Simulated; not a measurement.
# Charge state −2 of Re_W in Na2WO4 (Fd-3m), part 2 of 2

Aim: the structure, spin and electronic states of Re_W in Na2WO4 (Fd-3m) with charge −2. The model is a cell of 56 host atoms with 1 W taken out and 1 Re put in.

Plane-wave PAW DFT, PBEsol; relaxation and single points of a defect supercell at fixed charge in a uniform background.

So far: Starting point; Relaxation, PBEsol.

## Step 3: Levels and charges at this geometry

Level of this step: plane-wave PAW DFT, PBEsol; single point of a charged defect supercell on the structure relaxed with PBEsol.

This run also reports how far each state near the gap is spread, and the spin density at the nuclei.

File qm2_M3.point/input.yaml:

```yaml
crystal:
  checkpoint: "../qm2_M3.relax.run"
  host: checkpoint
total_charge: -2
basis:
  ecutwfc: 420
  xc_grid: 2
hamiltonian:
  xc: pbesol
kpoints:
  mp_grid: { grid: [1, 1, 1] }
magnetization:
  spin_polarized: true
  initial_magnetization: 3
  spin_locking: { lock_magnetization: hard }
scf:
  occupations: { method: fermi_dirac, width: 0.01 }
  max_iter: 60
output:
  forces: true
  eigenvalues: true
  charged_corrections:
    epsilon: 2.87
    static_epsilon: 6.09
    defect_position: [0.5, 0.5, 0.5]
  eigenstates: { localisation: true }
  populations: true
  efg: {}
checkpoint:
  read: "../qm2_M3.relax.run"
  write: "../qm2_M3.point.run"
  compress: false
  write_wavefunctions: false
  write_every: 100000
```

The run is started by

```console
> dft run input.yaml --threads 4 --pin off --max-ram 6594MiB --backend cpu --events-out ev --progress --plain --runs-dir out
```

Numbers of over 12 decimals in the logs are rounded to 6 here.

Log:

```text
[...]
crystal.checkpoint: the structure is that of <dir>, a `relax` run, at its step 4: its result, under pbesol at a charge of -2 e; 56 atoms read, 1 with a starting moment; crystal.structure_sha256 for this input is
W, Re: output.efg is read without spin–orbit coupling, which moves field gradients at and beside such atoms by some per cent and up to a factor of two; PAW files take it under magnetization.noncollinear and magnetization.spin_orbit
[...]
Crystal: 56 atoms, lattice volume = 755.835 Å³
Basis set: ecut = 420 eV, 14771 PW (Γ), exchange–correlation on 128×128×128 points (8 copies of the dense FFT grid, shifted against one another)
Bands: 283, of which v1, the nominal top of the filled ones, is band 226 counted from 1 (225 counted from 0)
Symmetry: 1 space group operations
[...]
k-points: 1
[...]
Stability of the state it starts from, as read at its close in the collinear treatment: not read negative (Ritz values of 1 − χ₀K, real part plus size of imaginary part, from 1.1 to 1.2, by its mixing steps under no symmetry); [...]
Starting moments: Σ|m| = 3 μB on 1 of 56 sites; this step starts from the density that it was given
[...]
iter 1 solved again at ethr=5.62e-12 eV; its pass at ethr=3.10e-3 eV (dr2=2.54e-8 eV) is discarded
[...]
SCF iter   2: F=-124112.247237 eV  HF=-124112.247237 eV  |F-HF|=1.12e-8  |Δ(HF+E_count)|=   6.50e-9  Δρ=6.70e-7 (↑6.70e-7 ↓6.41e-7)  dr2=1.40e-8  dr2_m=3.09e-10  M=3.000 μB ∫|m|=3.077 μB  ethr=5.62e-12  ⟨swp⟩=2.0  Hψ=1001  notcnv=0
SCF 1 converged in 2 iterations: F = -124112.247237 eV  dr2 = 1.40e-8
[...]
SCF converged after 2 iterations
Magnetization: 3.0000 μB (227.0000 up, 224.0000 down)
Absolute magnetization: 3.0848 μB (∫|ρ↑−ρ↓|, with the PAW one-centre terms)
[...]
Per-site moments (μB) at R_I (Å): [(0.00473629, 0.950256), (0.00393463, 0.981180), (0.0047508, 0.950719), [... 53 left out ...]
Free energy (F): -124112.247237 eV
[...]
Internal energy: -124112.247237 eV  (E = F + TS)
E sigma→0 (E₀):  -124112.247237 eV
Entropy (-TS):   -0.000000 eV (-0.000 meV/atom)
Fermi energy:    9.247063 (↑ 9.326084, ↓ 7.178006) eV
[...]
--- Forces (eV/Å), atoms counted from 1 ---
  atom   1  Na    -0.00403404    -0.00127726    -0.00074811
  atom   2  Na    -0.00001684     0.00079628    -0.00059616
  [... 2 atoms left out ...]
  atom   5  Na    -0.00091755    -0.00203947    -0.00165151
  atom   6  Na    -0.00080812     0.00098380     0.00388017
  [... 2 atoms left out ...]
  atom   9  Na    -0.00073412    -0.00177448    -0.00232619
  [... 4 atoms left out ...]
  atom  14  Na    -0.00260470     0.00107960     0.00146027
  [... 9 atoms left out ...]
  atom  24  Re     0.00067441     0.00036890    -0.00042723
  [... 17 atoms left out ...]
  atom  42  O     -0.01023271     0.00977061     0.01091901
  [... 4 atoms left out ...]
  atom  47  O      0.00984986    -0.00938496     0.01086474
  [... 4 atoms left out ...]
  atom  52  O      0.00979573     0.01029407    -0.00927839
  atom  53  O     -0.00954694    -0.00983892    -0.00911897
  [... 3 atoms left out ...]
  max |Σ_I F_I| component: 2.45e-5 eV/Å
--- PAW observables at the nuclei: V_zz in 10²¹ V/m², potentials from the cell's mean, atoms counted from 1 ---
  atom   1  Na V_zz =    +1.063618   η = 0.4893   by run symmetry: allowed
            electrostatic potential = -979.771800 V   contact ρ = 5876.337370 e/Å³   contact ρ_s (e/Å³): all electrons +0.318438, valence +0.310256
  [... 6 lines on atoms farther from the defect left out ...]
  atom   5  Na V_zz =    +1.062134   η = 0.4874   by run symmetry: allowed
[...]
atom   6  Na V_zz =    +1.061673   η = 0.4830   by run symmetry: allowed
[...]
atom   9  Na V_zz =    +1.063049   η = 0.4869   by run symmetry: allowed
[...]
atom  14  Na V_zz =    +1.062110   η = 0.4856   by run symmetry: allowed
[...]
atom  24  Re V_zz =    +0.044581   η = 0.8820   by run symmetry: allowed
[...]
atom  42  O  V_zz =    +6.104374   η = 0.0026   by run symmetry: allowed
[...]
atom  47  O  V_zz =    +6.100261   η = 0.0020   by run symmetry: allowed
[...]
atom  52  O  V_zz =    +6.120663   η = 0.0009   by run symmetry: allowed
[...]
atom  53  O  V_zz =    +6.108257   η = 0.0023   by run symmetry: allowed
[...]
--- Charged-cell corrections in eV (Makov–Payne, q = -2.000 e, ε = 2.870 of the electrons, 6.090 with the ions) ---
[...]
E_corr1          = +3.125568  (monopole, q²α_M/2εL)
  F Makov-Payne    = n/a  (the rows are of the electrons' constant alone; dft place-levels tells what screens the charge)
[...]
--- Band table (eV) ---
[...]
--- Löwdin populations: 56 sites ---
  site symbol       q [e]    m [muB]
     0     Na      8.3027     0.0309
     1     Na      8.3005     0.0299
  [... 2 atoms left out ...]
     4     Na      8.3027     0.0309
     5     Na      8.3028     0.0310
  [... 2 atoms left out ...]
     8     Na      8.3028     0.0310
  [... 4 atoms left out ...]
    13     Na      8.3028     0.0310
  [... 9 atoms left out ...]
    23     Re     13.4554     1.2942
  [... 17 atoms left out ...]
    41      O      6.8554     0.1438
  [... 4 atoms left out ...]
    46      O      6.8554     0.1437
  [... 4 atoms left out ...]
    51      O      6.8556     0.1442
    52      O      6.8555     0.1439
  [... 3 atoms left out ...]
  spilling = 0.004803 (of n_electrons = 451.000000)
```

Run time: 13 s. Hardware: 4 threads of Arm Neoverse V2, shared host; peak memory 1.4 GiB; 49 s of CPU time.

States next to the filling edge at the first k-point, on the run's own zero (eigenstates.tsv). The participation number counts the atoms that a state is spread over, of 56; bands count from 0.

```
spin  band  energy (eV)  occupation  participation  largest share on  share
down   218        4.596        1.00            9.5               O53   0.19
down   219        4.597        1.00            9.4               O42   0.18
down   220        4.597        1.00            9.7               O53   0.18
down   221        5.030        1.00            3.8               O47   0.32
down   222        5.032        1.00            4.0               O52   0.33
down   223        5.032        1.00            3.9               O52   0.33
down   224        9.313        0.00           53.8               W21   0.02
down   225        9.508        0.00           13.4               W22   0.20
down   226        9.508        0.00           13.5               W23   0.20
down   227        9.516        0.00           10.4               W18   0.20
down   228        9.517        0.00           10.0               W17   0.19
  up   221        4.793        1.00            4.0               O47   0.31
  up   222        4.794        1.00            4.2               O52   0.33
  up   223        4.794        1.00            4.1               O52   0.32
  up   224        9.002        1.00            3.4              Re24   0.50
  up   225        9.002        1.00            3.4              Re24   0.50
  up   226        9.181        1.00           53.9               W21   0.02
  up   227        9.483        0.00           13.1               W22   0.22
  up   228        9.484        0.00           13.3               W23   0.19
  up   229        9.492        0.00            9.6               W21   0.18
  up   230        9.495        0.00           11.1               W18   0.19
  up   231        9.496        0.00           10.6               W17   0.19
```

Under PBEsol at the zone centre alone, the highest filled state is spin up, spread over 54 of 56 atoms, and the lowest empty one, 0.13 eV above it, is spin down, spread over 54 of 56 atoms.

Löwdin populations of the atoms near the centre, and their excess over far atoms of the same element, which can also hold differences between inequivalent host sites (the log counts sites from 0):

```
atom  distance from the centre (Å)  electrons  excess
Re24                          0.00     13.455       -
 O53                          1.84      6.856   0.106
 O42                          1.85      6.855   0.106
 O47                          1.85      6.855   0.106
 O52                          1.85      6.856   0.106
 Na1                          3.72      8.303   0.002
 Na5                          3.72      8.303   0.002
 Na9                          3.72      8.303   0.002
```

The largest moments in the atoms' spheres: Re24 0.70, O52 0.11, O53 0.11, O42 0.11, O47 0.11, W22 0.01 μB.

Contact couplings A = (2/3) μ0 ge μB gN μN ρs / (2S h), for each element's most abundant magnetic isotope:

```
atom  isotope  distance from the centre (Å)  contact spin density (e/Å³)  A (MHz)
Re24    187Re                          0.00                        -3.03   -154.4
 W22     183W                          6.44                         4.25     39.6
 W23     183W                          6.44                         4.25     39.6
 W21     183W                          6.44                         4.25     39.5
 W17     183W                          3.97                         4.14     38.6
 W20     183W                          3.97                         4.14     38.6
 W18     183W                          3.97                         4.14     38.5
 W19     183W                          3.97                         4.14     38.5
Na16     23Na                          3.72                        0.320     18.7
 Na9     23Na                          3.72                        0.320     18.7
```

From the caveats of place-levels on the PBEsol run of this state at the zone centre alone, each cut to its opening words:

- charge −2 (3 μB): how wide its charge is, is not read beside other atoms or cores, and a band state would take no correction
- charge −2 (3 μB): its only k-point is the zone centre, where a defect's energies can be off by tenths of an eV or more
- charge −2 (3 μB): a level lies in a band, but no band-filling correction could be formed, because of charge -2: the change also turns a spin, or the two runs' moments point [...]
- charge −2 (3 μB): its alignment with the host at atomic sites is doubtful: the mean over the far sites moves by -0.0576 eV from their farther parts to their nearer, more than [...]
- charge −2 (3 μB): its displacements don't fall off away from the defect: farther atoms stand 0.025 Å off the host's places
- charge −2 (3 μB): flagged: stability check not made

## Step 4: Summary of results

- charge: −2
- total moment: 3.00 μB, locked in the input
- energy over the lowest state of this charge, uncorrected: 0.03 eV
- energy gained in the first finished relaxation of this state as set up: 1.67 eV, from the randomly displaced start
- largest displacement from the ideal sites: 0.06 Å
- neighbours of Re24: O 1.85, O 1.85, O 1.85, O 1.85, Na 3.72, Na 3.72, Na 3.72, Na 3.72, Na 3.72, Na 3.72, Na 3.72, Na 3.72, Na 3.72, Na 3.72 Å
- move of Re24 off its site: 0.00 Å
- highest filled state at the first k-point: spin up, spread over 54 of 56 atoms
- lowest empty state at the first k-point: 0.13 eV above it, spin down, spread over 54 of 56 atoms

In words: At charge −2 the cell relaxes by 1.67 eV from its start (a figure that depends in part on that start) in its first finished relaxation; after the last one (PBEsol) atoms stand up to 0.06 Å from the ideal sites; at the first k-point the highest filled state is spread over 54 of 56 atoms and the lowest empty one lies 0.13 eV above it. place-levels (PBEsol) holds charge −2 at 3 μB (lowest) and 1 μB (0.01 eV over the lowest), and puts (−1/−2) at 5.94 eV above the valence top, with a gap of 4.98 eV. Another run of this charge, with another spin or start, lies 0.03 eV lower under PBEsol at the zone centre alone, a margin that sampling or further relaxation can turn. The energy fell by 1.674 eV from the randomly displaced start; against the sites as typed, O53 ends farthest off, by 0.06 Å, once the mean shift is taken out. What this leaves open: sampling at the zone centre alone can move energies of charged and open-shell states by tenths of an eV or more in cells of this size; PBEsol makes the gap too small and tends to spread out bound carriers; spin–orbit coupling, which can matter with heavy atoms, is left out.

[Logs are printed without paths, hosts, clocks, repeated set-up lines and the standing remarks that a program may print on its own settings, such as how far it seeks lower states.]

[Hosts, paths, dates, database ids (printed as entryN), source tags and the programs' standing remarks are cut or masked in the printed files.]

[A defect's name tells the site on which it was built; relaxed atoms can leave that site.]

[For some hosts the program warned that the k-mesh of the response run may be too coarse for force constants and the static dielectric constant; such warnings are not shown here.]
